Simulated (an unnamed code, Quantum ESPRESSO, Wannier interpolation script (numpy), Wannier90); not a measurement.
# NbH: intrinsic spin Hall effect, part 2 of 2

How well does NbH turn a charge current into a spin current?

Quantum ESPRESSO and Wannier90; PBE, plane waves, spinors with spin–orbit coupling; Wannier interpolation.

So far. Step 2 (SCF on spinors): The run, held to time reversal, converged; its Fermi energy lies at 17.10 eV on this program's zero.

**7. Check of the interpolation**

Level of this step: PBE plane-wave DFT on spinors with spin-orbit coupling, PseudoDojo norm-conserving fully relativistic potentials; Wannier interpolation (Wannier90).

Before any sum the model is held against the path.

w.win reads:

```
(the same file with)
geninterp = true
```

Started as:

```sh
$ OMP_NUM_THREADS=1 postw90.x w > geninterp.out
```

The log of the run:

```text
[excerpt: banners, tables of k-points and intermediate centres left out]
                                    SYSTEM
                                    ------
                              Lattice Vectors (Ang)
                    a_1    -1.606964   1.606964   1.984301
                    a_2     1.606964  -1.606964   1.984301
                    a_3     1.606964   1.606964  -1.984301
                   Unit Cell Volume:      20.49651  (Ang^3)
                        Reciprocal-Space Vectors (Ang^-1)
                    b_1     0.000000   1.954986   1.583224
                    b_2     1.954986   0.000000   1.583224
                    b_3     1.954986   1.954986   0.000000
 *----------------------------------------------------------------------------*
 |   Site       Fractional Coordinate          Cartesian Coordinate (Ang)     |
 +----------------------------------------------------------------------------+
 | nb   1   0.00000   0.00000   0.00000   |    0.00000   0.00000   0.00000    |
 | h    1   0.50000   0.50000   0.00000   |    0.00000   0.00000   1.98430    |
 *----------------------------------------------------------------------------*
 *-------------------------------- POSTW90 -----------------------------------*
 |  Number of Wannier Functions               :                20             |
 |  Number of electrons per state             :                 1             |
 |  Scissor shift applied to conduction bands :             0.000             |
 |  Number of valence bands                   :       not defined             |
 |  Fermi energy (eV)                         :             0.000             |
 |  Output verbosity (1=low, 5=high)          :                 1             |
 |  Timing Level (1=low, 5=high)              :                 1             |
[... cut ...]
 *----------------------------------------------------------------------------*
 *----------------------------------------------------------------------------*
 *------------------------Generic Band Interpolation--------------------------*
 |  Compute Properties at given k-points      :                 T             |
 |  Calculate band gradients                  :                 F             |
 |  Write data into a single file             :                 T             |
 *----------------------------------------------------------------------------*
 *---------------------------------- K-MESH ----------------------------------*
 +----------------------------------------------------------------------------+
 |                    Distance to Nearest-Neighbour Shells                    |
 |                    ------------------------------------                    |
 |          Shell             Distance (Ang^-1)          Multiplicity         |
 |          -----             -----------------          ------------         |
 +----------------------------------------------------------------------------+
 | The b-vectors are chosen automatically                                     |
 | The following shells are used:                       1,  2                 |
 +----------------------------------------------------------------------------+
 |                        Shell   # Nearest-Neighbours                        |
 |                        -----   --------------------                        |
 |                          1               8                                 |
 |                          2               4                                 |
 +----------------------------------------------------------------------------+
 | Completeness relation is fully satisfied [Eq. (B1), PRB 56, 12847 (1997)]  |
 +----------------------------------------------------------------------------+
 |                  b_k Vectors (Ang^-1) and Weights (Ang^2)                  |
 |                  ----------------------------------------                  |
 |            No.         b_k(x)      b_k(y)      b_k(z)        w_b           |
 |            ---        --------------------------------     --------        |
 +----------------------------------------------------------------------------+
 |                           b_k Directions (Ang^-1)                          |
 |                           -----------------------                          |
 |            No.           x           y           z                         |
 |            ---        --------------------------------                     |
 +----------------------------------------------------------------------------+
 Reading restart information from file w.chk :
 written on   at 00:09:20 ... done
 *---------------------------------------------------------------------------*
 |                      Generic Band Interpolation routines                  |
 *---------------------------------------------------------------------------*
 |                                All done.                                  |
 *---------------------------------------------------------------------------*
 *===========================================================================*
 *===========================================================================*
 All done: postw90 exiting
```

Wannier model against the run's bands. Electronic bands along the path, in eV, zero at the Fermi level; # counts the bands kept:

```tsv
point	#3	#4	#5	#6	#7	#8	#9	#10
Γ	-0.74	-0.74	-0.67	-0.67	0.65	0.65	0.96	0.96
halfway	-2.17	-2.17	-0.94	-0.94	1.21	1.21	1.64	1.64
X	-3.25	-3.25	1.29	1.29	3.10	3.10	3.68	3.68
halfway	-2.90	-2.90	-0.09	-0.09	2.43	2.43	3.69	3.69
P	-1.86	-1.86	-1.78	-1.78	1.05	1.05	3.69	3.69
halfway	-3.19	-3.19	-1.54	-1.54	0.62	0.62	3.18	3.18
N	-4.34	-4.34	-1.57	-1.57	-0.06	-0.06	3.23	3.23
halfway	-1.85	-1.85	-0.86	-0.86	0.51	0.51	1.71	1.71
Γ	-0.74	-0.74	-0.67	-0.67	0.65	0.65	0.96	0.96
halfway	-1.95	-1.95	0.29	0.29	0.62	0.62	0.70	0.70
M	-3.63	-3.63	3.67	3.67	3.74	3.74	4.25	4.25
```

The same for DFT:

```tsv
point	#3	#4	#5	#6	#7	#8	#9	#10
Γ	-0.74	-0.74	-0.67	-0.67	0.65	0.65	0.96	0.96
X	-3.25	-3.25	1.29	1.29	3.08	3.08	3.65	3.65
P	-1.86	-1.86	-1.78	-1.78	1.08	1.08	3.67	3.67
N	-4.34	-4.34	-1.57	-1.57	-0.06	-0.06	3.17	3.17
Γ	-0.74	-0.74	-0.67	-0.67	0.65	0.65	0.96	0.96
M	-3.63	-3.63	3.67	3.67	3.67	3.67	4.22	4.22
```

Read from the output:

```
miss along the path near the Fermi energy, r.m.s.  : 0.0173 eV
miss along the path near the Fermi energy, largest : 0.0729 eV
```

**8. Berry-phase sums**

Now the model is summed over the zone. Several meshes show the convergence; the finer ones use the symmetry of the state to skip equivalent points.

A script takes Wannier90's subspace and gauge as they are, with no iterations of its own, and reads the exact spin matrices. Pairs of states closer than 0.02 eV are damped in the spin and orbital sums (the key broadening serves the optics alone). Meshes are rounded to multiples of the Wannier mesh, and the results are averaged over the point group, which imposes its zeros and equalities. 

berry.in reads:

```
seed = w
model = wannier90
reduce_mesh = true
fermi_energy = 17.09992
temperature = 100
threads = 4
electrons = 6
meshes = 42 42 42  84 84 84  132 132 132
outer_window = 7.31 53.47
frozen_window = 7.31 20.1
broadening = 0.05
```

Started as:

```sh
$ python berry.py berry.in
```

The log of the run:

```text
Wannier interpolation of Berry-phase quantities

 bands 42, functions 20, k-points 216 (6 6 6), neighbours 12
 states in the outer window: 36 to 40; frozen: 4 to 12
 subspace: Omega_I = 19.3440 A^2 [...]; least singular value of the projections 5.80e-02; [...]; share on the trial orbitals 0.9755
 total spread 32.6609 A^2
   n      centre (A)                     spread (A^2)
   1    0.0000    0.0000    0.0000     2.4102
   2    0.0000    0.0000    0.0000     2.4102
   3    0.0000    0.0000    0.0000     2.7369
   4    0.0000    0.0000    0.0000     2.7369
   5    0.0000    0.0000    0.0000     2.5073
   6    0.0000    0.0000    0.0000     2.5073
[...]
sums are averaged over 32 operations of the point group (16 with time reversal)
 Fermi level of the model for 6 electrons at 100 K: 17.1343 eV (+34 meV from the typed one)
 model ready after 7 s

 anomalous Hall conductivity at the Fermi level (S/cm)
   mesh            T = 0: yz          zx          xy    |  T: yz          zx          xy       seconds   points summed
   42   42   42          0.0         0.0         0.0  |         0.0         0.0         0.0      12.9     74088
   84   84   84          0.0         0.0         0.0  |         0.0         0.0         0.0       9.2     52704
  132  132  132          0.0         0.0         0.0  |         0.0         0.0         0.0      30.8    180144
 mesh 42 42 42: spin Hall z:xy x:yz y:zx    -375.3    -592.3    -630.7; orbital    3984.9    4256.0    5045.1; Nernst   0.000   0.000   0.000
 mesh 84 84 84: spin Hall z:xy x:yz y:zx    -370.5    -598.3    -634.2; orbital    3983.4    4253.8    5042.3; Nernst   0.000   0.000   0.000
 mesh 132 132 132: spin Hall z:xy x:yz y:zx    -370.9    -598.1    -634.3; orbital    3982.0    4256.4    5044.2; Nernst   0.000   0.000   0.000
 largest part removed by the averaging on the shifted mesh 42 42 42 (noise of model and mesh): ahc 0, shc 9, ohc 18

 at the Fermi level, T = 100 K: states below 6.000, density of states 1.229 /eV a cell
[...]
plasma energies xx yy zz (eV):    6.478    6.478    5.654
[...]
spin Hall conductivity ((hbar/e) S/cm); rows current, columns field
   x         0.0        0.0        0.0
             0.0        0.0     -598.1
             0.0      634.3        0.0
   y         0.0        0.0      598.1
             0.0        0.0        0.0
          -634.3        0.0        0.0
   z         0.0     -370.9        0.0
           370.9        0.0        0.0
             0.0        0.0        0.0
 orbital (atom-centred) Hall conductivity ((hbar/e) S/cm); rows current, columns field
   x         0.0        0.0        0.0
             0.0        0.0     4256.4
             0.0    -5044.2        0.0
   y         0.0        0.0    -4256.4
             0.0        0.0        0.0
          5044.2        0.0        0.0
   z         0.0     3982.0        0.0
         -3982.0        0.0        0.0
             0.0        0.0        0.0
[...]
done after 60 s
```

Elapsed: 61 s, on 4 threads; peak memory 0.39 GiB; 3.9 min of CPU time.

Counting electrons on the dense mesh moves the Fermi energy by +34 meV from the typed one; the mesh and smearing of the self-consistent run and the miss of the model all enter. All sums of the script use the moved value.

The model follows the run's bands within 1.5 eV of the Fermi energy to 17 meV r.m.s. and 73 meV at worst, inside the 50 and 400 meV that were set as limits.

On the meshes from coarse to fine the spin Hall component z:xy at 100 K reads -375, -370 and -371 (hbar/e) S/cm. The last step changes it by under 1 %, so at the Fermi energy the sum has settled for this model.

T = 100 K, mesh [132, 132, 132]. Spin Hall conductivity against shift of the Fermi energy, zero at the neutral filling; values in (hbar/e) S/cm:

```tsv
shift of the Fermi energy (eV)	z:xy	x:yz	y:zx
-1.50	-72.5	-102	-100
-1.40	-71.2	-112	-110
-1.30	-76.1	-119	-118
-1.20	-88.8	-93	-91.9
-1.10	-106	-105	-103
-1.00	-133	-126	-124
-0.90	-180	-159	-155
-0.80	-299	-214	-205
-0.65	-507	-487	-463
-0.55	-472	-723	-703
-0.45	-616	-805	-794
-0.35	-787	-891	-895
-0.25	-764	-849	-874
-0.15	-568	-762	-801
-0.05	-424	-679	-715
0.00	-371	-598	-634
0.05	-319	-499	-535
0.15	-218	-412	-445
0.25	-177	-329	-350
0.35	-192	-276	-285
0.45	-238	-235	-244
0.55	-298	-212	-197
0.65	-555	-232	-218
0.80	-381	-219	-200
0.90	-212	-172	-146
1.00	-144	-150	-120
1.10	-101	-142	-111
1.20	-65.4	-147	-119
1.30	-36.4	-184	-156
1.40	11.2	-393	-358
1.50	-19.7	-254	-224
```

Lorentzian half width 0.05 eV; sound only where both levels lie in the frozen window. The interband conductivity by photon energy:

```tsv
photon energy (eV)	Re xx = Re yy (S/cm)	Re zz (S/cm)
0.000	574	549
0.200	1576	1386
0.400	2772	2080
0.600	3995	2675
0.800	4224	3721
1.000	3783	5235
1.200	3845	7703
1.400	3889	8799
1.600	4038	8954
1.800	4220	8618
2.000	4344	8326
2.200	4816	8910
2.400	5438	7724
2.600	5371	6117
2.800	4977	5735
3.000	5020	5980
3.200	4968	6195
3.400	5049	6315
3.600	5419	6264
3.800	5937	6410
4.000	5984	6579
4.200	6467	7019
4.400	7351	8077
4.600	7483	7810
4.800	5508	5556
5.000	4139	3993
5.200	3867	3854
5.400	3953	4181
5.600	4469	4617
5.800	4732	5238
6.000	4400	5677
```

**9. Spin Hall conductivity by postw90**

postw90 gives one component by its own formula, as a check of size and sign.

w.win reads:

```
(the same file with)
berry = true
berry_task = shc
shc_method = qiao
berry_kmesh = 30 30 30
shc_alpha = 1
shc_beta = 2
shc_gamma = 3
kubo_adpt_smr = false
kubo_smr_fixed_en_width = 0.05
fermi_energy_min = 16.0999
fermi_energy_max = 18.0999
fermi_energy_step = 0.1
```

Started as:

```sh
$ OMP_NUM_THREADS=1 mpirun -n 4 postw90.x w > shc.out
```

The log of the run:

```text
[excerpt: banners, tables of k-points and intermediate centres left out]
                                    SYSTEM
                                    ------
                              Lattice Vectors (Ang)
                    a_1    -1.606964   1.606964   1.984301
                    a_2     1.606964  -1.606964   1.984301
                    a_3     1.606964   1.606964  -1.984301
                   Unit Cell Volume:      20.49651  (Ang^3)
                        Reciprocal-Space Vectors (Ang^-1)
                    b_1     0.000000   1.954986   1.583224
                    b_2     1.954986   0.000000   1.583224
                    b_3     1.954986   1.954986   0.000000
 *----------------------------------------------------------------------------*
 |   Site       Fractional Coordinate          Cartesian Coordinate (Ang)     |
 +----------------------------------------------------------------------------+
 | nb   1   0.00000   0.00000   0.00000   |    0.00000   0.00000   0.00000    |
 | h    1   0.50000   0.50000   0.00000   |    0.00000   0.00000   1.98430    |
 *----------------------------------------------------------------------------*
 *-------------------------------- POSTW90 -----------------------------------*
 |  Number of Wannier Functions               :                20             |
 |  Number of electrons per state             :                 1             |
 |  Scissor shift applied to conduction bands :             0.000             |
 |  Number of valence bands                   :       not defined             |
 |  Fermi energy     :      21 steps from   16.100 to   18.100 eV             |
 |  Output verbosity (1=low, 5=high)          :                 1             |
 |  Timing Level (1=low, 5=high)              :                 1             |
[... cut ...]
 +----------------------------------------------------------------------------+
 | Completeness relation is fully satisfied [Eq. (B1), PRB 56, 12847 (1997)]  |
 +----------------------------------------------------------------------------+
 |                  b_k Vectors (Ang^-1) and Weights (Ang^2)                  |
 |                  ----------------------------------------                  |
 |            No.         b_k(x)      b_k(y)      b_k(z)        w_b           |
 |            ---        --------------------------------     --------        |
 +----------------------------------------------------------------------------+
 |                           b_k Directions (Ang^-1)                          |
 |                           -----------------------                          |
 |            No.           x           y           z                         |
 |            ---        --------------------------------                     |
 +----------------------------------------------------------------------------+
 Reading restart information from file w.chk :
 written on   at 00:09:20 ... done
 Reading overlaps from w.mmn in get_AA_R
 Reading spin matrices from w.spn in get_SS_R : Created
 Reading spin matrices from w.spn in get_SHC_R : Created
 Reading overlaps from w.mmn in get_SHC_R
 Properties calculated in module  b e r r y
   * Spin Hall Conductivity
     Qiao's SHC (Phys.Rev.B 98.214402)
     Fermi energy scan
 Calculation started
 Interpolation grid: 30 30 30
 Using fixed smearing
       fixed smearing width    0.050 eV
 Output data files related to Spin Hall conductivity:
   * w-shc-fermiscan.dat
 All done: postw90 exiting
```

Hardware: 4 MPI ranks.

T = 0 K, mesh [30, 30, 30]. Spin Hall conductivity, z:xy against shift of the Fermi energy, zero at the Fermi energy typed for the model:

```tsv
shift of the Fermi energy (eV)	spin Hall conductivity, z:xy ((hbar/e) S/cm)
-1.000	-122
-0.900	-158
-0.800	-232
-0.700	-462
-0.600	-520
-0.500	-401
-0.400	-1029
-0.300	-1194
-0.200	-798
-0.100	-533
0.000	-466
0.100	-286
0.200	-203
0.300	-195
0.400	-212
0.500	-244
0.600	-357
0.700	-636
0.800	-546
0.900	-294
1.000	-164
```

The scan is centred on the Fermi energy typed for the model. At zero temperature and on this coarse mesh it is a rough check: at zero shift it gives -466, and the dense sum at 100 K gave -371 for this component, at a Fermi energy moved by +34 meV. The two also damp close pairs of states differently (0.05 and 0.02 eV), which matters where spin–orbit splittings are that small.

**10. Size in conductance quanta**

The volume an atom is 10.25 Å³, and its cube root, d = 2.17 Å, serves as a length scale. One conductance quantum over that length gives (e²/h)/d = 3.874×10⁻⁵ S / 2.17×10⁻⁸ cm = 1785 S/cm. The computed -371 (ħ/e) × S/cm is -0.21 of that. For a sample with a resistivity of 50 μΩ cm (σ = 2×10⁴ S/cm, a value assumed for the example) the spin Hall angle, θ = (2e/ħ) σ_s/σ, would be 2 × -371/20000 = -3.7 %; authors who leave out the factor 2 quote half of that.

**11. Summary of results**

```json
{
  "spin Hall conductivity z:xy (spin:current,field) at 100 K": "-371 (hbar/e) S/cm",
  "Wannier functions": "20, miss along the path 17 meV r.m.s. near the Fermi energy"
}
```

What this shows: The spin Hall conductivity z:xy is -371 (hbar/e) S/cm. Within ±1.0 eV this spin Hall component is largest in size, about -801, with the Fermi energy shifted by -0.30 eV; away from zero shift the mesh wasn't checked. The largest component of the tensor is another one, x:zy with 634 on the last mesh and 634 on the one before. Only the intrinsic part is computed; wherever there are carriers, scattering adds side-jump and skew parts of either sign. The cell comes from a database of computed structures and need not be a phase that has been made.

[Logs and program files are shortened in this print: banners, set-up blocks, solver, clock and traceback lines can be left out without a mark of their own.]

[Logs are printed without paths, hosts, clocks, repeated set-up lines and the standing remarks that a program may print on its own settings, such as how far it seeks lower states.]

[Hosts, paths, dates, database ids (printed as entryN), source tags and the programs' standing remarks are cut or masked in the printed files.]

[Where a cell is said to come from a database of computed structures, the database is the Materials Project.]

[Lattice constants of own cells that a recipe calls measured were typed without a cited source.]

[This study's Quantum ESPRESSO runs used version 7.5.]
